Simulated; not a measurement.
**The interstitial B_i (void) in CaO (Fm-3m) at charge −1**

How does the lattice of CaO (Fm-3m) respond to B_i (void) at charge −1, and which states lie at the filling edge? The model is a cell of 54 host atoms with 1 B put in.

Main program and level: unnamed code; plane-wave PAW DFT, r2SCAN; relaxation and single points of a defect supercell at fixed charge in a uniform background.

**1. Starting point**

The cell holds 55 atoms: 27 Ca, 27 O and 1 B. Its edges and angles: a = 10.173 Å, b = 10.173 Å, c = 10.173 Å, α = 60.0°, β = 60.0°, γ = 60.0°. It derives from CaO (space group Fm-3m). Nearest the centre at fractional (0.083, 0.750, 0.750): B55 at 0.00 Å, O54 at 2.08 Å, Ca17 at 2.08 Å, Ca5 at 2.08 Å, O16 at 2.08 Å, O12 at 2.08 Å, Ca13 at 2.08 Å, Ca35 at 2.08 Å. The cell carries charge −1.

Structure file:

```xyz
55
Lattice="0.0000 7.1931 7.1931 7.1931 0.0000 7.1931 7.1931 7.1931 0.0000" Properties=species:S:1:pos:R:3 pbc="T T T"
Ca    0.0000    0.0000    0.0000
O     2.3977    2.3977    2.3977
Ca    2.3977    2.3977    0.0000
O     4.7954    4.7954    2.3977
Ca    4.7954    4.7954    0.0000
O     7.1931    7.1931    2.3977
Ca    2.3977    0.0000    2.3977
O     4.7954    2.3977    4.7954
Ca    4.7954    2.3977    2.3977
O     7.1931    4.7954    4.7954
Ca    7.1931    4.7954    2.3977
O     9.5908    7.1931    4.7954
Ca    4.7954    0.0000    4.7954
O     7.1931    2.3977    7.1931
Ca    7.1931    2.3977    4.7954
O     9.5908    4.7954    7.1931
Ca    9.5908    4.7954    4.7954
O    11.9885    7.1931    7.1931
Ca    0.0000    2.3977    2.3977
O     2.3977    4.7954    4.7954
Ca    2.3977    4.7954    2.3977
O     4.7954    7.1931    4.7954
Ca    4.7954    7.1931    2.3977
O     7.1931    9.5908    4.7954
Ca    2.3977    2.3977    4.7954
O     4.7954    4.7954    7.1931
Ca    4.7954    4.7954    4.7954
O     7.1931    7.1931    7.1931
Ca    7.1931    7.1931    4.7954
O     9.5908    9.5908    7.1931
Ca    4.7954    2.3977    7.1931
O     7.1931    4.7954    9.5908
Ca    7.1931    4.7954    7.1931
O     9.5908    7.1931    9.5908
Ca    9.5908    7.1931    7.1931
O    11.9885    9.5908    9.5908
Ca    0.0000    4.7954    4.7954
O     2.3977    7.1931    7.1931
Ca    2.3977    7.1931    4.7954
O     4.7954    9.5908    7.1931
Ca    4.7954    9.5908    4.7954
O     7.1931   11.9885    7.1931
Ca    2.3977    4.7954    7.1931
O     4.7954    7.1931    9.5908
Ca    4.7954    7.1931    7.1931
O     7.1931    9.5908    9.5908
Ca    7.1931    9.5908    7.1931
O     9.5908   11.9885    9.5908
Ca    4.7954    4.7954    9.5908
O     7.1931    7.1931   11.9885
Ca    7.1931    7.1931    9.5908
O     9.5908    9.5908   11.9885
Ca    9.5908    9.5908    9.5908
O    11.9885   11.9885   11.9885
B    10.7896    5.9942    5.9942
```

Known beforehand: the electronic dielectric constant, 3.85, and the static one, 16.67, computed on the host (DFPT, PBEsol, on the r2SCAN cell), and a cell off the functional's own equilibrium shifts the ionic part.

The cell's shortest repeat is 10.2 Å.

The total moment is held at 2 μB.

**2. Relaxation, r2SCAN**

Random displacements of about 0.05 Å break the site symmetry at the start, so that the relaxation can reach a distorted minimum if there is one. Forces are taken at one point at (¼, ¼, ¼). The cell holds 1 electron more than the neutral one, with a uniform background that keeps it neutral on the whole. The moment is locked at 2 μB to get this spin state; other moments, where tried, are runs of their own.

The input, qm1_M2.relax/input.yaml:

```yaml
crystal:
  lattice:
    - [0.0, 2.39769239, 2.39769239]
    - [2.39769239, 0.0, 2.39769239]
    - [2.39769239, 2.39769239, 0.0]
  atoms:
    - { symbol: Ca, position: [0.0, 0.0, 0.0] }
    - { symbol: O, position: [0.5, 0.5, 0.5] }
  supercell: [3, 3, 3]
  defects: [{ interstitial: { symbol: B, position: [0.083333, 0.75, 0.75] } }]
total_charge: -1
basis:
  ecutwfc: 500
  xc_grid: 2
hamiltonian:
  xc: r2scan
  pseudopotentials: { kind: paw, paw: { folder: soft_1 } }
kpoints:
  mp_grid: { grid: [1, 1, 1], shift: [0.25, 0.25, 0.25] }
magnetization:
  spin_polarized: true
  initial_magnetization: 2
  spin_locking: { lock_magnetization: hard }
scf:
  occupations: { method: fixed }
  max_iter: 80
output:
  forces: true
  charged_corrections: { epsilon: 3.85, static_epsilon: 16.67 }
relax:
  f_tol: 0.02
  max_steps: 80
  random_displacement: { amplitude: 0.05, seed: 6399 }
checkpoint:
  write: "../qm1_M2.relax.run"
  compress: false
  write_wavefunctions: true
  write_every: 100000
```

Started as:

```
$ dft run input.yaml --threads 4 --pin off --max-ram 15073MiB --backend cpu --events-out ev --progress --plain --runs-dir out
```

Numbers of over 12 decimals in the logs are rounded to 6 here.

The log of the run:

```text
[... repeated set-up lines and file paths are left out, and long positions are rounded to six places ...]
Warning: This run holds its total moment fixed (magnetization.spin_locking.lock_magnetization: hard) and mixes its density by anderson or broyden (scf.mixing.algorithm, typed or taken by auto). [...]
Engine: dft, aarch64-unknown-linux-gnu
Pseudopotentials: kind: paw
Pseudopotential: Ca, paw, valence charge 10, recommended cutoff 500 eV (meta_gga), soft_1/Ca.paw
Pseudopotential: O, paw, valence charge 6, recommended cutoff 500 eV (meta_gga), soft_1/O.paw
Pseudopotential: B, paw, valence charge 3, recommended cutoff 500 eV (meta_gga), soft_1/B.paw
Functional definition: r2SCAN
  parameter k0 = 0.174
  parameter k1 = 0.065
  parameter a1 = 4.9479
  exchange = r2scan_x(k0 = k0, k1 = k1, a1 = a1)
  correlation = r2scan_c
Crystal: 55 atoms, lattice volume = 744.345 Å³
Basis set: ecut = 500 eV, 18883 PW (Γ), exchange–correlation on 150×150×150 points (8 copies of the dense FFT grid, shifted against one another)
Bands: 274, of which v1, the nominal top of the filled ones, is band 218 counted from 1 (217 counted from 0)
Symmetry: 1 space group operations
k-points: 1
Non-local potential: Ca, projectors of the file, l = 0: 3, l = 1: 2, l = 2: 2
Non-local potential: O, projectors of the file, l = 0: 2, l = 1: 2, l = 2: 1
Non-local potential: B, projectors of the file, l = 0: 2, l = 1: 2, l = 2: 1
PAW form: soft (Blöchl's): semilocal exchange-correlation on the pseudo side does not see the compensation charge
PAW frozen core: Ca, regenerated for the run's functional (the file was generated under x = pbe(κ = 0.804, μ = 0.219515), c = pbe(β = 0.066725))
PAW frozen core: O, regenerated for the run's functional (the file was generated under x = pbe(κ = 0.804, μ = 0.219515), c = pbe(β = 0.066725))
PAW frozen core: B, regenerated for the run's functional (the file was generated under x = pbe(κ = 0.804, μ = 0.219515), c = pbe(β = 0.066725))
PAW one-centre angular grid: Ca, 302 points (default); XC on 160 Gauss nodes
PAW one-centre angular grid: O, 302 points (default); XC on 160 Gauss nodes
PAW one-centre angular grid: B, 302 points (default); XC on 223 of its mesh's 2233 points in the sphere
Initial density: superposition of atomic densities (chi_scale 0.1, normalization cell, long waves kept (reshape's long-wave potential 0.04 eV rms))
Starting moments: Σ|m| = 2 μB on 55 of 55 sites
Initial wavefunctions: pseudopotential atomic-orbital guess
Functional: x = r2scan, c = r2scan; τ floored in thin density (d = 2e-4 eV/Å³)
SCF iter   1: F=—  HF=-64779.031835 eV  |F-HF|=—  |Δ(HF+E_count)|=         —  Δρ=4.91e-2 (↑4.91e-2 ↓4.77e-2)  dr2=6.50e1  dr2_τ=4.41e-1  dr2_m=2.51e-1  M=2.000 μB ∫|m|=2.026 μB  β_m=1.20  ethr=3.10e-3  ⟨swp⟩=9.0  Hψ=2346  notcnv=0  defer=107
preconditioner: auto → Resta (q_TF=auto, 2.496 Å⁻¹)  ε∞=3.2  [insulator: Δε(μ)=0.130 eV  Ē_g=18.078 eV  n_scr=180 (ndim 8)  ℏωp=26.6 eV  f_vac=0.000  ε∞_Penn≈3.2]
spin=Collinear: Resta preconditioning applied to the charge; magnetization (m = ρ↑ − ρ↓) channel mixes plain (no charge-response kernel on spin).
SCF iter   2: F=—  HF=-64771.520317 eV  |F-HF|=—  |Δ(HF+E_count)|=    7.51e0  Δρ=1.98e-2 (↑1.98e-2 ↓1.87e-2)  dr2=1.24e1  dr2_τ=2.62e-1  dr2_m=4.20e-2  M=2.000 μB ∫|m|=2.080 μB  β_m=1.20  ethr=3.10e-3  ⟨swp⟩=4.0  Hψ=1138  notcnv=0  defer=105  κ⁻¹=1.0e0(r=1)
SCF iter   3: F=—  HF=-64771.118235 eV  |F-HF|=—  |Δ(HF+E_count)|=   4.02e-1  Δρ=1.21e-2 (↑1.18e-2 ↓1.21e-2)  dr2=4.72e0  dr2_τ=5.02e-2  dr2_m=5.75e-3  M=2.000 μB ∫|m|=2.090 μB  β_m=1.20  ethr=2.83e-3  ⟨swp⟩=3.5  Hψ=783  notcnv=0  defer=105  κ⁻¹=4.5e-2(r=2)
SCF iter   4: F=—  HF=-64772.444401 eV  |F-HF|=—  |Δ(HF+E_count)|=    1.33e0  Δρ=6.59e-3 (↑6.59e-3 ↓5.81e-3)  dr2=1.36e0  dr2_τ=1.46e-2  dr2_m=1.88e-2  M=2.000 μB ∫|m|=2.076 μB  β_m=1.20  ethr=1.08e-3  ⟨swp⟩=3.5  Hψ=1031  notcnv=0  defer=104  κ⁻¹=8.0e-3(r=3)
SCF iter   5: F=—  HF=-64772.578143 eV  |F-HF|=—  |Δ(HF+E_count)|=   1.34e-1  Δρ=4.13e-3 (↑4.11e-3 ↓4.13e-3)  dr2=4.26e-1  dr2_τ=7.61e-3  dr2_m=6.90e-3  M=2.000 μB ∫|m|=2.091 μB  β_m=1.20  ethr=3.13e-4  ⟨swp⟩=4.5  Hψ=732  notcnv=0  defer=108  κ⁻¹=7.7e-3(r=4)
SCF iter   6: F=—  HF=-64772.729532 eV  |F-HF|=—  |Δ(HF+E_count)|=   1.51e-1  Δρ=2.72e-3 (↑2.72e-3 ↓1.99e-3)  dr2=1.52e-1  dr2_τ=3.01e-3  dr2_m=8.29e-3  M=2.000 μB ∫|m|=2.108 μB  β_m=1.20  ethr=9.76e-5  ⟨swp⟩=5.5  Hψ=1140  notcnv=0  defer=108  κ⁻¹=7.4e-4(r=5)
SCF iter   7: F=—  HF=-64772.741924 eV  |F-HF|=—  |Δ(HF+E_count)|=   1.24e-2  Δρ=1.45e-3 (↑1.45e-3 ↓1.38e-3)  dr2=3.46e-2  dr2_τ=7.74e-4  dr2_m=2.79e-4  M=2.000 μB ∫|m|=2.099 μB  β_m=1.20  ethr=3.48e-5  ⟨swp⟩=6.0  Hψ=780  notcnv=0  defer=108  κ⁻¹=2.5e-4(r=6)
SCF iter   8: F=—  HF=-64772.751876 eV  |F-HF|=—  |Δ(HF+E_count)|=   9.95e-3  Δρ=7.28e-4 (↑7.28e-4 ↓4.63e-4)  dr2=8.69e-3  dr2_τ=1.55e-4  dr2_m=9.24e-4  M=2.000 μB ∫|m|=2.107 μB  β_m=1.20  ethr=7.93e-6  ⟨swp⟩=4.5  Hψ=922  notcnv=0  defer=108  κ⁻¹=7.1e-5(r=7)
SCF iter   9: F=—  HF=-64772.755545 eV  |F-HF|=—  |Δ(HF+E_count)|=   3.67e-3  Δρ=2.72e-4 (↑2.72e-4 ↓2.58e-4)  dr2=1.16e-3  dr2_τ=2.23e-5  dr2_m=2.23e-5  M=2.000 μB ∫|m|=2.110 μB  β_m=1.20  ethr=1.99e-6  ⟨swp⟩=4.5  Hψ=856  notcnv=0  defer=108  κ⁻¹=9.9e-6(r=8)
SCF iter  10: F=—  HF=-64772.756110 eV  |F-HF|=—  |Δ(HF+E_count)|=   5.65e-4  Δρ=1.71e-4 (↑1.71e-4 ↓1.60e-4)  dr2=4.39e-4  dr2_τ=8.36e-6  dr2_m=1.65e-5  M=2.000 μB ∫|m|=2.110 μB  β_m=1.20  ethr=2.65e-7  ⟨swp⟩=3.5  Hψ=867  notcnv=0  defer=108  κ⁻¹=2.4e-5(r=8)
SCF iter  11: F=—  HF=-64772.756422 eV  |F-HF|=—  |Δ(HF+E_count)|=   3.12e-4  Δρ=1.06e-4 (↑1.06e-4 ↓7.34e-5)  dr2=1.52e-4  dr2_τ=1.21e-6  dr2_m=1.21e-5  M=2.000 μB ∫|m|=2.114 μB  β_m=1.20  ethr=1.01e-7  ⟨swp⟩=4.0  Hψ=1013  notcnv=0  defer=108  κ⁻¹=7.3e-6(r=8)
SCF iter  12: F=—  HF=-64772.756519 eV  |F-HF|=—  |Δ(HF+E_count)|=   9.64e-5  Δρ=9.56e-5 (↑9.56e-5 ↓6.04e-5)  dr2=1.13e-4  dr2_τ=6.55e-7  dr2_m=9.10e-6  M=2.000 μB ∫|m|=2.115 μB  β_m=1.20  ethr=3.49e-8  ⟨swp⟩=4.5  Hψ=1057  notcnv=0  defer=108  κ⁻¹=1.0e-5(r=8)
SCF iter  13: F=—  HF=-64772.756607 eV  |F-HF|=—  |Δ(HF+E_count)|=   8.84e-5  Δρ=7.49e-5 (↑7.49e-5 ↓5.44e-5)  dr2=7.14e-5  dr2_τ=6.09e-7  dr2_m=5.50e-6  M=2.000 μB ∫|m|=2.118 μB  β_m=1.20  ethr=2.59e-8  ⟨swp⟩=4.5  Hψ=1012  notcnv=0  defer=108  κ⁻¹=6.6e-6(r=8)
SCF iter  14: F=—  HF=-64772.756706 eV  |F-HF|=—  |Δ(HF+E_count)|=   9.87e-5  Δρ=4.52e-5 (↑4.52e-5 ↓3.85e-5)  dr2=2.61e-5  dr2_τ=5.08e-7  dr2_m=2.49e-6  M=2.000 μB ∫|m|=2.122 μB  β_m=1.20  ethr=1.64e-8  ⟨swp⟩=5.0  Hψ=1097  notcnv=0  defer=108  κ⁻¹=1.2e-5(r=8)
[...]
SCF iter   1: F=—  HF=-64780.588665 eV  |F-HF|=—  |Δ(HF+E_count)|=         —  Δρ=2.38e-4 (↑2.38e-4 ↓2.32e-4)  dr2=1.12e-3  dr2_τ=4.39e-3  dr2_m=1.76e-5  M=2.000 μB ∫|m|=2.121 μB  β_m=1.20  ethr=5.86e-6  ⟨swp⟩=5.0  Hψ=1136  notcnv=0  defer=108
SCF iter   2: F=—  HF=-64780.590783 eV  |F-HF|=—  |Δ(HF+E_count)|=   2.12e-3  Δρ=1.48e-4 (↑1.47e-4 ↓1.48e-4)  dr2=5.01e-4  dr2_τ=1.05e-5  dr2_m=6.63e-7  M=2.000 μB ∫|m|=2.121 μB  β_m=1.20  ethr=2.56e-7  ⟨swp⟩=2.0  Hψ=1024  notcnv=0  defer=108  κ⁻¹=1.0e0(r=1)
SCF iter   3: F=—  HF=-64780.590711 eV  |F-HF|=—  |Δ(HF+E_count)|=   7.18e-5  Δρ=8.13e-5 (↑8.13e-5 ↓8.04e-5)  dr2=1.44e-4  dr2_τ=3.26e-6  dr2_m=1.06e-7  M=2.000 μB ∫|m|=2.121 μB  β_m=1.20  ethr=1.15e-7  ⟨swp⟩=2.0  Hψ=832  notcnv=0  defer=107  κ⁻¹=2.6e-2(r=2)
SCF iter   4: F=—  HF=-64780.590728 eV  |F-HF|=—  |Δ(HF+E_count)|=   1.76e-5  Δρ=2.61e-5 (↑2.57e-5 ↓2.61e-5)  dr2=1.38e-5  dr2_τ=3.39e-7  dr2_m=7.45e-8  M=2.000 μB ∫|m|=2.121 μB  β_m=1.20  ethr=3.30e-8  ⟨swp⟩=2.0  Hψ=832  notcnv=0  defer=99  κ⁻¹=8.5e-4(r=3)
SCF iter   5: F=—  HF=-64780.592214 eV  |F-HF|=—  |Δ(HF+E_count)|=   1.49e-3  Δρ=1.22e-5 (↑1.22e-5 ↓1.22e-5)  dr2=3.70e-6  dr2_τ=7.54e-8  dr2_m=1.18e-8  M=2.000 μB ∫|m|=2.121 μB  β_m=1.20  ethr=3.17e-9  ⟨swp⟩=2.0  Hψ=832  notcnv=0  defer=98  κ⁻¹=2.8e-4(r=4)
SCF iter   6: F=—  HF=-64780.592215 eV  |F-HF|=—  |Δ(HF+E_count)|=   6.55e-7  Δρ=4.12e-6 (↑4.12e-6 ↓4.05e-6)  dr2=2.95e-7  dr2_τ=8.99e-9  dr2_m=1.25e-8  M=2.000 μB ∫|m|=2.121 μB  β_m=1.20  ethr=8.49e-10  ⟨swp⟩=2.0  Hψ=832  notcnv=0  defer=98  κ⁻¹=5.7e-5(r=5)
SCF iter   7: F=-64780.592215 eV  HF=-64780.592215 eV  |F-HF|=4.40e-8  |Δ(HF+E_count)|=   1.61e-7  Δρ=2.72e-6 (↑2.70e-6 ↓2.72e-6)  dr2=9.37e-8  dr2_τ=3.66e-9  dr2_m=5.97e-10  M=2.000 μB ∫|m|=2.121 μB  ethr=2.29e-11  ⟨swp⟩=4.0  Hψ=1513  notcnv=0
SCF 16 converged in 7 iterations: F = -64780.592215 eV  dr2 = 9.37e-8
relax step  16: F+E_penalty+E_count = -64780.59221482 eV  Δ(F+E_penalty+E_count) = -1.043e-3 eV  max|allowed force component| = 1.199e-2 eV/Å  Δτ_max = 0.0069 Å  (7 SCF iters, accepted)
NSCF: frozen V_eff on 1 k-points
the band table was solved once a step of the walk had ended and its energy, with any forces and stress, was formed, with the checks that follow a solve (2452 applications of the Hamiltonian). They found nothing against the state; [...]
iter 1 solved again at ethr=2.15e-11 eV; its pass at ethr=3.10e-3 eV (dr2=9.38e-8 eV) is discarded
SCF iter   1: F=—  HF=-64780.592215 eV  |F-HF|=—  |Δ(HF+E_count)|=         —  Δρ=2.72e-6 (↑2.70e-6 ↓2.72e-6)  dr2=9.37e-8  dr2_τ=3.66e-9  dr2_m=5.97e-10  M=2.000 μB ∫|m|=2.121 μB  β_m=1.20  ethr=2.15e-11  ⟨swp⟩=1.0  Hψ=1528  notcnv=0
SCF iter   2: F=-64780.592215 eV  HF=-64780.592215 eV  |F-HF|=3.13e-8  |Δ(HF+E_count)|=   2.47e-8  Δρ=1.94e-6 (↑1.94e-6 ↓1.93e-6)  dr2=5.05e-8  dr2_τ=1.89e-9  dr2_m=2.99e-11  M=2.000 μB ∫|m|=2.121 μB  ethr=2.15e-11  ⟨swp⟩=3.0  Hψ=1158  notcnv=0
SCF 17 converged in 2 iterations: F = -64780.592215 eV  dr2 = 5.05e-8
NSCF: frozen V_eff on 1 k-points
the band table was solved once a step of the walk had ended and its energy, with any forces and stress, was formed, with the checks that follow a solve (1777 applications of the Hamiltonian). They found nothing against the state; [...]
SCF converged after 2 iterations
Stability not checked: this state was not tested for a lower state beside it, because the mixer in use, unlike msr1, does not test its closes by its own steps (another_mixer; see scf.mixing.algorithm and scf.lower_state_search)
Magnetization: 2.0000 μB (219.0000 up, 217.0000 down)
Absolute magnetization: 2.1286 μB (∫|ρ↑−ρ↓|, with the PAW one-centre terms)
Spin contamination: 0.0174 ħ² per cell (⟨S²⟩ above its minimum at these occupations)
Per-site moments (μB) at R_I (Å): [(0.031273, 0.884845), (-3.30467031994753e-5, 0.981822), (0.000358192, 0.935927), [... 52 left out ...]
Free energy (F): -64780.592215 eV
Harris-Foulkes:  -64780.592215 eV  (|F-HF|=3.13e-8)
Internal energy: -64780.592215 eV  (E = F + TS)
E sigma→0 (E₀):  -64780.592215 eV
Fermi energy:    10.622242 (↑ 10.622242, ↓ 8.211370) eV
--- Per-component energies (eV) ---
  E_band       = -2980.078697
  E_kinetic    = 11610.987986
  E_local      = -24090.020885  (includes V_loc(G=0)·N_el)
  E_nonlocal   = 3830.876853
  E_hartree    = 8025.740865
  E_xc         = -5450.391465
  E_vxc        = -7756.547980  (∫ρ·V_xc dr)
  E_paw        = -28051.768608  (= ΣΔE_a)
  E_vpaw       = -3101.605444  (= ΣTr[D̂ρ^β])
  E_aug_tail   = 0.007236  (compensation charges beyond the density's cutoff)
  E_vtau       = 474.742089  (kinetic-family band-sum trace: ∫τ·v_τ [+ j·A + Jᵃ·Aᵃ] dr)
  E_ewald      = -30649.185375
  E_core_change = -6.838822  (= ΣΔE_core)
  E_smearing   = -0.000000  (= −TS)
  E_closure    = 0.000000  (closes the sum)
  E_deformation_potential = -19.501824  (in the stress; not in F)
  Σ components = -64780.592215   (vs F -64780.592215, Δ=0.00e0)
--- Forces (eV/Å), atoms counted from 1 ---
  atom   1  Ca     0.00376058    -0.00451936    -0.00524640
  atom   2  O     -0.00182024    -0.00085481    -0.00152645
  [... 2 atoms left out ...]
  atom   5  Ca     0.00100625     0.00132977     0.00069186
  [... 6 atoms left out ...]
  atom  12  O      0.00258500    -0.00042597     0.00426052
  atom  13  Ca     0.00002075     0.00072532     0.00053570
  [... 2 atoms left out ...]
  atom  16  O     -0.00040356    -0.00179325     0.00056685
  atom  17  Ca     0.00145610     0.00140743     0.00002195
  atom  18  O      0.01236380     0.00940076     0.00863120
  [... 16 atoms left out ...]
  atom  35  Ca     0.00042097     0.00051066    -0.00012869
  [... 12 atoms left out ...]
  atom  48  O      0.00087239     0.00198276     0.00399654
  [... 5 atoms left out ...]
  atom  54  O      0.00127179     0.00026622     0.00311494
  atom  55  B     -0.00698264    -0.00104868    -0.00554407
  max |Σ_I F_I| component: 2.45e-2 eV/Å
--- Charged-cell corrections in eV (Makov–Payne, q = -1.000 e, ε = 16.670) ---
  F (periodic)     = -64780.592215  (uncorrected; the corrections below are reported, never added to it)
  E_corr1          = +0.137647  (monopole, q²α_M/2εL)
  F Makov-Payne    = -64780.454568  (F + E_corr1; no measured alignment; for a localised charge, not one spread in a band: unchecked)
  no potential alignment in this run, which stands beside a crystal: run the host's input off dft write-host-input, and read the two finished runs by dft place-levels (neither reads a slab, a wire or a sheet, whose cell leaves a vacuum)
--- Band table (eV) ---
  k-point 0 ↑: bands = ["-31.6046", "-31.5396", "-31.5065", "-31.5062", [... 266 left out ...] "15.9743", "15.9746", "16.0017", "16.0530"]
  k-point 0 ↓: bands = ["-31.6035", "-31.5389", "-31.5062", "-31.5058", [... 266 left out ...] "15.9898", "15.9900", "16.0224", "16.0884"]
--- Relaxed structure (16 steps of the walk, 16 accepted, 0 SCFs on fresh bases) ---
  F+E_penalty+E_count = -64780.59221482 eV   max|allowed force component| = 1.199e-2 eV/Å
  atoms:
    - { symbol: Ca, position: [-0.023194, 0.008886, 0.009644] }
    - { symbol: O, position: [0.163073, 0.163606, 0.164439] }
    [... 2 atoms left out ...]
    - { symbol: Ca, position: [-0.008963, 0.002543, 0.658849] }
    [... 6 atoms left out ...]
    - { symbol: O, position: [0.163253, 0.496336, 0.831036] }
    - { symbol: Ca, position: [-0.008980, 0.658057, 0.003349] }
    [... 2 atoms left out ...]
    - { symbol: O, position: [0.163254, 0.830191, 0.497266] }
    - { symbol: Ca, position: [-0.002768, 0.664156, 0.664988] }
    - { symbol: O, position: [0.220325, 0.887099, 0.887997] }
    [... 16 atoms left out ...]
    - { symbol: Ca, position: [0.335574, 0.658043, 0.658832] }
    [... 12 atoms left out ...]
    - { symbol: O, position: [0.829991, 0.496950, 0.832368] }
    [... 5 atoms left out ...]
    - { symbol: O, position: [0.829422, 0.830193, 0.831045] }
    - { symbol: B, position: [0.165427, 0.832571, 0.833218] }
```

Run time: 9.6 min. Hardware: 4 threads of Arm Neoverse V1, shared host; peak memory 3.2 GiB; 38 min of CPU time.

The steps of the relaxation:

```
step  energy less that of the first step (eV)  largest force component (eV/Å)
   1                                   0.0000                          2.8055
   2                                  -1.8831                          2.4700
   3                                  -3.6633                          1.8643
   4                                  -4.4700                          2.0577
   5                                  -5.3024                          1.8069
   6                                  -5.6730                          2.2252
   7                                  -6.1681                          1.7607
   8                                  -6.5925                          0.7095
   9                                  -6.9201                          0.7842
  10                                  -7.2492                          0.7187
  11                                  -7.3927                          0.3769
  12                                  -7.5542                          0.7028
  13                                  -7.7282                          0.5084
  14                                  -7.8344                          0.0451
  15                                  -7.8344                          0.0456
  16                                  -7.8354                          0.0120
```

The atoms that moved most (Å, from the sites as typed, ahead of the random displacement, the mean shift of all atoms taken out):

```
atom      dx      dy      dz  length
 B55   1.186   1.185   1.186   2.054
 O18   0.774   0.775   0.774   1.341
Ca19  -0.159  -0.158  -0.159   0.275
Ca31  -0.103   0.127  -0.102   0.193
 O36  -0.125   0.103   0.103   0.192
Ca23  -0.101  -0.101   0.127   0.192
 Ca1   0.127  -0.101  -0.101   0.192
  O6   0.103  -0.125   0.103   0.191
```

The largest force component ends at 0.0120 eV/Å, within the tolerance of 0.02 eV/Å. The energy fell by 7.84 eV, counted from the randomly displaced start.

Neighbours of B55 at the end:

```
atom  distance (Å)
 O18         1.364
 Ca5         2.509
Ca35         2.510
Ca13         2.510
 Ca1         2.540
Ca23         2.541
Ca31         2.542
 O16         3.441
 O54         3.441
 O12         3.443
 O42         3.449
 O50         3.449
  O4         3.449
  O8         3.450
 O34         3.450
 O30         3.450
```

Among the atoms that came to bonding distance: O18–B55 1.36 Å (from 2.08).

(Part 1 of 2 ends here.)

[Logs are printed without paths, hosts, clocks, repeated set-up lines and the standing remarks that a program may print on its own settings, such as how far it seeks lower states.]

[Hosts, paths, dates, database ids (printed as entryN), source tags and the programs' standing remarks are cut or masked in the printed files.]

[A defect's name tells the site on which it was built; relaxed atoms can leave that site.]

[For some hosts the program warned that the k-mesh of the response run may be too coarse for force constants and the static dielectric constant; such warnings are not shown here.]
